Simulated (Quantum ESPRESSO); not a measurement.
**GaAs (F-43m): functionals and potentials for phonons**

How much do the vibrations of GaAs (F-43m) move from one level of theory to another?

Method: DFT LDA, scalar-relativistic, plane waves, PseudoDojo norm-conserving pseudopotentials, in Quantum ESPRESSO 7.5.

### 1. Starting point

The structure is cubic, space group F-43m (No. 216). Conventional cell: a = 5.654 Å, b = 5.654 Å, c = 5.654 Å, α = 90.00°, β = 90.00°, γ = 90.00°. Ga has 4 As at 2.45 Å nearest. As has 4 Ga at 2.45 Å nearest. Farther neighbours are not listed.

### 2. A probe with smearing

Before anything dear is run, a loose run with smearing shows whether this is a metal and how far the cell is from rest.

Contents of probe.in:

```
&control
   calculation = 'scf'
   prefix = 'x'
   outdir = './tmp'
   pseudo_dir = './pseudo'
   tprnfor = .true.
   tstress = .true.
   verbosity = 'high'
/
&system
   ibrav = 2
   celldm(1) = 10.68394459
   nat = 2
   ntyp = 2
   ecutwfc = 80.0
   occupations = 'smearing'
   smearing = 'gaussian'
   degauss = 0.01
/
&electrons
   conv_thr = 1.0d-07
   mixing_beta = 0.7
   electron_maxstep = 100
/
ATOMIC_SPECIES
 Ga     69.7230  Ga.upf
 As     74.9216  As.upf
ATOMIC_POSITIONS crystal
 Ga     0.000000000   0.000000000   0.000000000
 As     0.250000000   0.250000000   0.250000000
K_POINTS automatic
 6 6 6 0 0 0
```

On the command line:

```bash
$ OMP_NUM_THREADS=1 mpirun -n 4 pw.x -nk 4 -in probe.in > probe.out
```

The program printed:

```text
[banners, grids, parts of the stress and lines that vanish by symmetry left out]
Program PWSCF v.7.5
     bravais-lattice index     =            2
     lattice parameter (alat)  =      10.6839  a.u.
[...]
kinetic-energy cutoff     =      80.0000  Ry
     charge density cutoff     =     320.0000  Ry
     scf convergence threshold =      1.0E-07
[...]
Exchange-correlation= SLA  PW   NOGX NOGC
                           (   1   4   0   0   0   0   0)
[...]
24 Sym. Ops. (no inversion) found
[...]
(     0          1          0      )
                  (     0          0          1      )
[...]
(  0.0000000  1.0000000  0.0000000 )
                  (  0.0000000  0.0000000  1.0000000 )
[...]
(     1          0         -1      )
                  (     0          0         -1      )
[...]
(  0.0000000  1.0000000  0.0000000 )
[...]
(    -1          0          1      )
                  (    -1          0          0      )
[...]
(  0.0000000  0.0000000  1.0000000 )
                  (  0.0000000 -1.0000000  0.0000000 )
[...]
number of k points=    16  Gaussian smearing, width (Ry)=  0.0100
[...]
End of self-consistent calculation
[...]
the Fermi energy is     8.6595 ev
!    total energy              =    -364.72231475 Ry
[...]
convergence has been achieved in   6 iterations
[...]
atom    1 type  1   force =    -0.00000000   -0.00000000    0.00000000
     atom    2 type  2   force =     0.00000000    0.00000000   -0.00000000
[...]
Total force =     0.000000     Total SCF correction =     0.000000
[...]
total   stress  (Ry/bohr**3)                   (kbar)     P=      -21.09
[...]
XML data file, charge density, pseudopotentials, collected wavefunctions

   JOB DONE.
```

Elapsed: 4.8 s, on 4 MPI ranks of Arm Neoverse V1, shared host.

Numbers from this step:

| Property | Result |
| --- | --- |
| volume per atom | 22.59 Å³ |
| pressure | -2.109 GPa |
| gap on the k-mesh | 0.2761 eV |

A gap of 0.28 eV on this mesh is too small to trust, so smearing is kept; the start stands at -2.1 GPa.

### 3. Relaxation

The relaxation runs at a cutoff a fifth above that of the response, since stress converges more slowly with the basis than frequencies do. Forces and stress are brought to rest with tight thresholds.

Contents of relax.in:

```
&control
   calculation = 'vc-relax'
   prefix = 'x'
   outdir = './tmp'
   pseudo_dir = './pseudo'
   tprnfor = .true.
   tstress = .true.
   forc_conv_thr = 2.0d-05
   etot_conv_thr = 1.0d-07
   nstep = 40
/
&system
   ibrav = 2
   celldm(1) = 10.68394459
   nat = 2
   ntyp = 2
   ecutwfc = 96
   occupations = 'smearing'
   smearing = 'gaussian'
   degauss = 0.002
/
&electrons
   conv_thr = 1.0d-11
   mixing_beta = 0.7
   electron_maxstep = 100
/
&ions
/
&cell
   press_conv_thr = 0.2
/
ATOMIC_SPECIES
 Ga     69.7230  Ga.upf
 As     74.9216  As.upf
ATOMIC_POSITIONS crystal
 Ga     0.000000000   0.000000000   0.000000000
 As     0.250000000   0.250000000   0.250000000
K_POINTS automatic
 8 8 8 0 0 0
```

On the command line:

```bash
$ OMP_NUM_THREADS=1 mpirun -n 4 pw.x -nk 4 -in relax.in > relax.out
```

The program printed:

```text
[banners, grids, parts of the stress and lines that vanish by symmetry left out]
[banner, memory and clock lines left out]
Program PWSCF v.7.5

[...]
kinetic-energy cutoff     =      96.0000  Ry
     charge density cutoff     =     384.0000  Ry
     scf convergence threshold =      1.0E-11
[...]
energy convergence thresh.=      1.0E-07
     force convergence thresh. =      2.0E-05
     press convergence thresh. =      2.0E-01
     Exchange-correlation= SLA  PW   NOGX NOGC
                           (   1   4   0   0   0   0   0)
[...]
24 Sym. Ops. (no inversion) found
[...]
number of k points=    29  Gaussian smearing, width (Ry)=  0.0020
[...]
End of self-consistent calculation
[...]
the Fermi energy is     8.6238 ev
!    total energy              =    -364.72409348 Ry
[...]
convergence has been achieved in   9 iterations
[...]
atom    1 type  1   force =     0.00000000    0.00000000    0.00000000
     atom    2 type  2   force =     0.00000000    0.00000000    0.00000000
     Total force =     0.000000     Total SCF correction =     0.000000
[...]
total   stress  (Ry/bohr**3)                   (kbar)     P=      -19.82
[...]
number of bfgs steps    =   0
[...]
CELL_PARAMETERS (alat= 10.68394459)
[...]
ATOMIC_POSITIONS (crystal)
Ga               0.0000000000        0.0000000000       -0.0000000000
As               0.2500000000        0.2500000000        0.2500000000
[...]
New effective cutoffs (rho, wfc):  385.80   96.65
[...]
End of self-consistent calculation
[...]
the Fermi energy is     8.7831 ev
!    total energy              =    -364.72443708 Ry
[...]
convergence has been achieved in   6 iterations
[...]
atom    1 type  1   force =     0.00000000    0.00000000    0.00000000
     atom    2 type  2   force =     0.00000000    0.00000000    0.00000000
     Total force =     0.000000     Total SCF correction =     0.000000
[...]
total   stress  (Ry/bohr**3)                   (kbar)     P=      -13.04
[...]
number of bfgs steps    =   1
[...]
CELL_PARAMETERS (alat= 10.68394459)
[...]
ATOMIC_POSITIONS (crystal)
Ga              -0.0000000000        0.0000000000       -0.0000000000
As               0.2500000000        0.2500000000        0.2500000000
[...]
New effective cutoffs (rho, wfc):  389.75   97.63
[...]
End of self-consistent calculation
[...]
the Fermi energy is     9.0940 ev
!    total energy              =    -364.72467594 Ry
[...]
convergence has been achieved in   8 iterations
[...]
atom    1 type  1   force =     0.00000000    0.00000000   -0.00000000
     atom    2 type  2   force =    -0.00000000   -0.00000000    0.00000000
     Total force =     0.000000     Total SCF correction =     0.000000
[...]
total   stress  (Ry/bohr**3)                   (kbar)     P=       -2.19
[...]
number of bfgs steps    =   2
[...]
CELL_PARAMETERS (alat= 10.68394459)
[...]
ATOMIC_POSITIONS (crystal)
[...]
New effective cutoffs (rho, wfc):  390.54   97.83
[...]
End of self-consistent calculation
[...]
the Fermi energy is     9.1568 ev
!    total energy              =    -364.72468250 Ry
[...]
convergence has been achieved in   7 iterations
[...]
atom    1 type  1   force =     0.00000000    0.00000000   -0.00000000
     atom    2 type  2   force =     0.00000000    0.00000000    0.00000000
     Total force =     0.000000     Total SCF correction =     0.000000
[...]
total   stress  (Ry/bohr**3)                   (kbar)     P=        0.07
[...]
number of bfgs steps    =   3
[...]
CELL_PARAMETERS (alat= 10.68394459)
[...]
ATOMIC_POSITIONS (crystal)
[...]
New effective cutoffs (rho, wfc):  390.51   97.83
[...]
End of self-consistent calculation
[...]
the Fermi energy is     9.1548 ev
!    total energy              =    -364.72468250 Ry
[...]
convergence has been achieved in   6 iterations
[...]
atom    1 type  1   force =    -0.00000000    0.00000000    0.00000000
     atom    2 type  2   force =     0.00000000   -0.00000000   -0.00000000
     Total force =     0.000000     Total SCF correction =     0.000000
[...]
total   stress  (Ry/bohr**3)                   (kbar)     P=       -0.00
[...]
bfgs converged in   5 scf cycles and   4 bfgs steps
[...]
End of BFGS Geometry Optimization
     Final enthalpy           =    -364.7246825024 Ry
     File ./tmp/x.bfgs deleted, as requested
[...]
CELL_PARAMETERS (alat= 10.68394459)
[...]
ATOMIC_POSITIONS (crystal)
Ga              -0.0000000000        0.0000000000        0.0000000000
As               0.2500000000        0.2500000000        0.2500000000
[...]
Final scf calculation at the relaxed structure.
[...]
kinetic-energy cutoff     =      96.0000  Ry
     charge density cutoff     =     384.0000  Ry
     scf convergence threshold =      1.0E-13
[...]
press convergence thresh. =      2.0E-01
     Exchange-correlation= SLA  PW   NOGX NOGC
                           (   1   4   0   0   0   0   0)
[...]
24 Sym. Ops. (no inversion) found
[...]
number of k points=    29  Gaussian smearing, width (Ry)=  0.0020
[...]
End of self-consistent calculation
[...]
the Fermi energy is     9.1548 ev
!    total energy              =    -364.72467645 Ry
[...]
convergence has been achieved in  11 iterations
[...]
atom    1 type  1   force =     0.00000000    0.00000000   -0.00000000
     atom    2 type  2   force =     0.00000000    0.00000000    0.00000000
     Total force =     0.000000     Total SCF correction =     0.000000
[...]
total   stress  (Ry/bohr**3)                   (kbar)     P=       -0.03
[...]
XML data file, charge density, pseudopotentials, collected wavefunctions
```

Wall time 63 s (4 MPI ranks).

Relaxation path:

| step | energy less that of the first step (eV) | largest force (eV/Å) | pressure (GPa) | volume (Å³) |
| --- | --- | --- | --- | --- |
| 1 | 0.0000 | 0.0000 | -1.98 | 45.18 |
| 2 | -0.0047 | 0.0000 | -1.30 | 44.72 |
| 3 | -0.0079 | 0.0000 | -0.22 | 44.05 |
| 4 | -0.0080 | 0.0000 | 0.01 | 43.91 |
| 5 | -0.0080 | 0.0000 | 0.00 | 43.92 |
| 6 | -0.0079 | 0.0000 | 0.00 | 43.92 |

| conventional cell, symmetrised | before | after | change |
| --- | --- | --- | --- |
| a (Å) | 5.654 | 5.601 | -0.9 % |
| b (Å) | 5.654 | 5.601 | -0.9 % |
| c (Å) | 5.654 | 5.601 | -0.9 % |
| volume (Å³/atom) | 22.59 | 21.96 | -2.8 % |

The relaxed structure:

```xyz
2
Lattice="-2.8003 0.0000 2.8003 0.0000 2.8003 2.8003 -2.8003 2.8003 0.0000" Properties=species:S:1:pos:R:3 pbc="T T T"
Ga    0.0000    0.0000    0.0000
As   -1.4001    1.4001    1.4001
```

The last row of the table of steps is pw.x's closing run on a basis chosen anew for the final cell, so its energy can jump.

This step gave:

```
volume per atom   : 21.96 Å³
pressure          : -0.003000 GPa
gap on the k-mesh : 0.4929 eV
```

The volume changes by -2.8 % from the cell with which this run began.

### 4. Ground state

The response is built on this ground state, so it is converged far tighter than an energy would need. Smearing stays on, as the first look found no gap above 0.3 eV.

Contents of scf.in:

```
&control
   calculation = 'scf'
   prefix = 'x'
   outdir = './tmp'
   pseudo_dir = './pseudo'
   tprnfor = .true.
   tstress = .true.
/
&system
   ibrav = 2
   celldm(1) = 10.58355718
   nat = 2
   ntyp = 2
   ecutwfc = 80.0
   occupations = 'smearing'
   smearing = 'gaussian'
   degauss = 0.002
/
&electrons
   conv_thr = 1.0d-12
   mixing_beta = 0.7
   electron_maxstep = 100
/
ATOMIC_SPECIES
 Ga     69.7230  Ga.upf
 As     74.9216  As.upf
ATOMIC_POSITIONS crystal
 Ga     0.000000000   0.000000000   0.000000000
 As     0.250000000   0.250000000   0.250000000
K_POINTS automatic
 8 8 8 0 0 0
```

On the command line:

```bash
$ OMP_NUM_THREADS=1 mpirun -n 4 pw.x -nk 4 -in scf.in > scf.out
```

The program printed:

```text
[banners, grids, parts of the stress and lines that vanish by symmetry left out]
[banner, memory and clock lines left out]
Program PWSCF v.7.5

[...]
kinetic-energy cutoff     =      80.0000  Ry
     charge density cutoff     =     320.0000  Ry
     scf convergence threshold =      1.0E-12
[...]
Exchange-correlation= SLA  PW   NOGX NOGC
                           (   1   4   0   0   0   0   0)
[...]
24 Sym. Ops. (no inversion) found
[...]
number of k points=    29  Gaussian smearing, width (Ry)=  0.0020
[...]
End of self-consistent calculation
[...]
the Fermi energy is     9.1548 ev
!    total energy              =    -364.72452530 Ry
[...]
convergence has been achieved in  10 iterations
[...]
atom    1 type  1   force =     0.00000000    0.00000000   -0.00000000
     atom    2 type  2   force =     0.00000000    0.00000000    0.00000000
     Total force =     0.000000     Total SCF correction =     0.000000
[...]
total   stress  (Ry/bohr**3)                   (kbar)     P=       -1.47
[...]
XML data file, charge density, pseudopotentials, collected wavefunctions
```

It took 12 s on 4 MPI ranks.

Read from the output:

- pressure: -0.147 GPa

The cell stands at -0.15 GPa, close enough for phonons.

### 5. Ground state

The smeared run left no partial occupations, so the cell has a gap; with fixed occupations the field response becomes possible.

Edit scf.in of step 4 so:

```diff
@@ -14,5 +14,4 @@
    ecutwfc = 80.0
-   occupations = 'smearing'
-   smearing = 'gaussian'
-   degauss = 0.002
+   occupations = 'fixed'
+   nbnd = 16
 /
```

The program printed:

```text
[banners, grids, parts of the stress and lines that vanish by symmetry left out]
[banner, memory and clock lines left out]
Program PWSCF v.7.5

[...]
kinetic-energy cutoff     =      80.0000  Ry
     charge density cutoff     =     320.0000  Ry
     scf convergence threshold =      1.0E-12
[...]
Exchange-correlation= SLA  PW   NOGX NOGC
                           (   1   4   0   0   0   0   0)
[...]
24 Sym. Ops. (no inversion) found
[...]
number of k points=    29
[...]
End of self-consistent calculation
[...]
highest occupied, lowest unoccupied level (ev):     8.8924    9.3853
!    total energy              =    -364.72452530 Ry
[...]
convergence has been achieved in  10 iterations
[...]
atom    1 type  1   force =    -0.00000000    0.00000000   -0.00000000
     atom    2 type  2   force =     0.00000000    0.00000000    0.00000000
     Total force =     0.000000     Total SCF correction =     0.000000
[...]
total   stress  (Ry/bohr**3)                   (kbar)     P=       -1.47
[...]
XML data file, charge density, pseudopotentials, collected wavefunctions
```

Elapsed: 11 s, on 4 MPI ranks; 44 s of CPU time.

(Part 1 of 6 ends here.)

[Host names and launcher messages were left out of these logs when they were recorded.]

[Logs are printed without paths, hosts, clocks, repeated set-up lines and the standing remarks that a program may print on its own settings, such as how far it seeks lower states.]

[Hosts, paths, dates, database ids (printed as entryN), source tags and the programs' standing remarks are cut or masked in the printed files.]
